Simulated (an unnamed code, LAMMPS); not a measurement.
## Liquid ethanol at 300 K (108 atoms): a reference run and its variants

Density of this cell: 0.790 g/cm³. The cell holds 108 atoms: 24 C, 12 O and 72 H. Cell: a = 10.513 Å, b = 10.513 Å, c = 10.513 Å, α = 90.0°, β = 90.0°, γ = 90.0°. 12 ethanol placed at random, at 0.79 g/cm³; overlaps pushed apart, then 10 ps at 450 K with MMFF94 bonds, angles, torsions, charges and radii (Halgren, J. Comput. Chem. 17, 490 (1996)) in harmonic and 12-6 forms. Snapshot after 20 ps at 300 K and fixed volume.

Geometry: as built.

Reference run: Kohn-Sham DFT, PBE+D4, PAW (set soft_2), plane waves (unnamed code), cutoff 420 eV, Γ point, fixed occupations.

* r.m.s. force component: 0.7917 eV/Å
* pressure: 1.988 GPa
* gap (highest filled to lowest empty level): 4.324 eV
* SCF cycles: 9
* time: 6.3 s on 4 threads of Intel Xeon 6975P-C (Granite Rapids), shared host

Variants, in no order:
A. functional BLYP+D4
B. charge +1 (smearing 0.025 eV, spin polarised)
C. k-mesh 2×2×2

Q: Order the variants from the smallest to the largest r.m.s. change of the forces.

C, B, A.

| variant | Δ force, r.m.s. (meV/Å) | share of r.m.s. force (%) |
| --- | --- | --- |
| C. k-mesh 2×2×2 | 2.15 | 0.272 |
| B. charge +1 (smearing 0.025 eV, spin polarised) | 74.2 | 9.37 |
| A. functional BLYP+D4 | 123 | 15.6 |

[Hosts, paths, dates, database ids (printed as entryN), source tags and the programs' standing remarks are cut or masked in the printed files.]

[The MMFF94 radii named for the starting cell were scaled by 0.96; in molecules described by MMFF94, hydrogen bound to N, O or S took a small fixed 12-6 site in their place.]
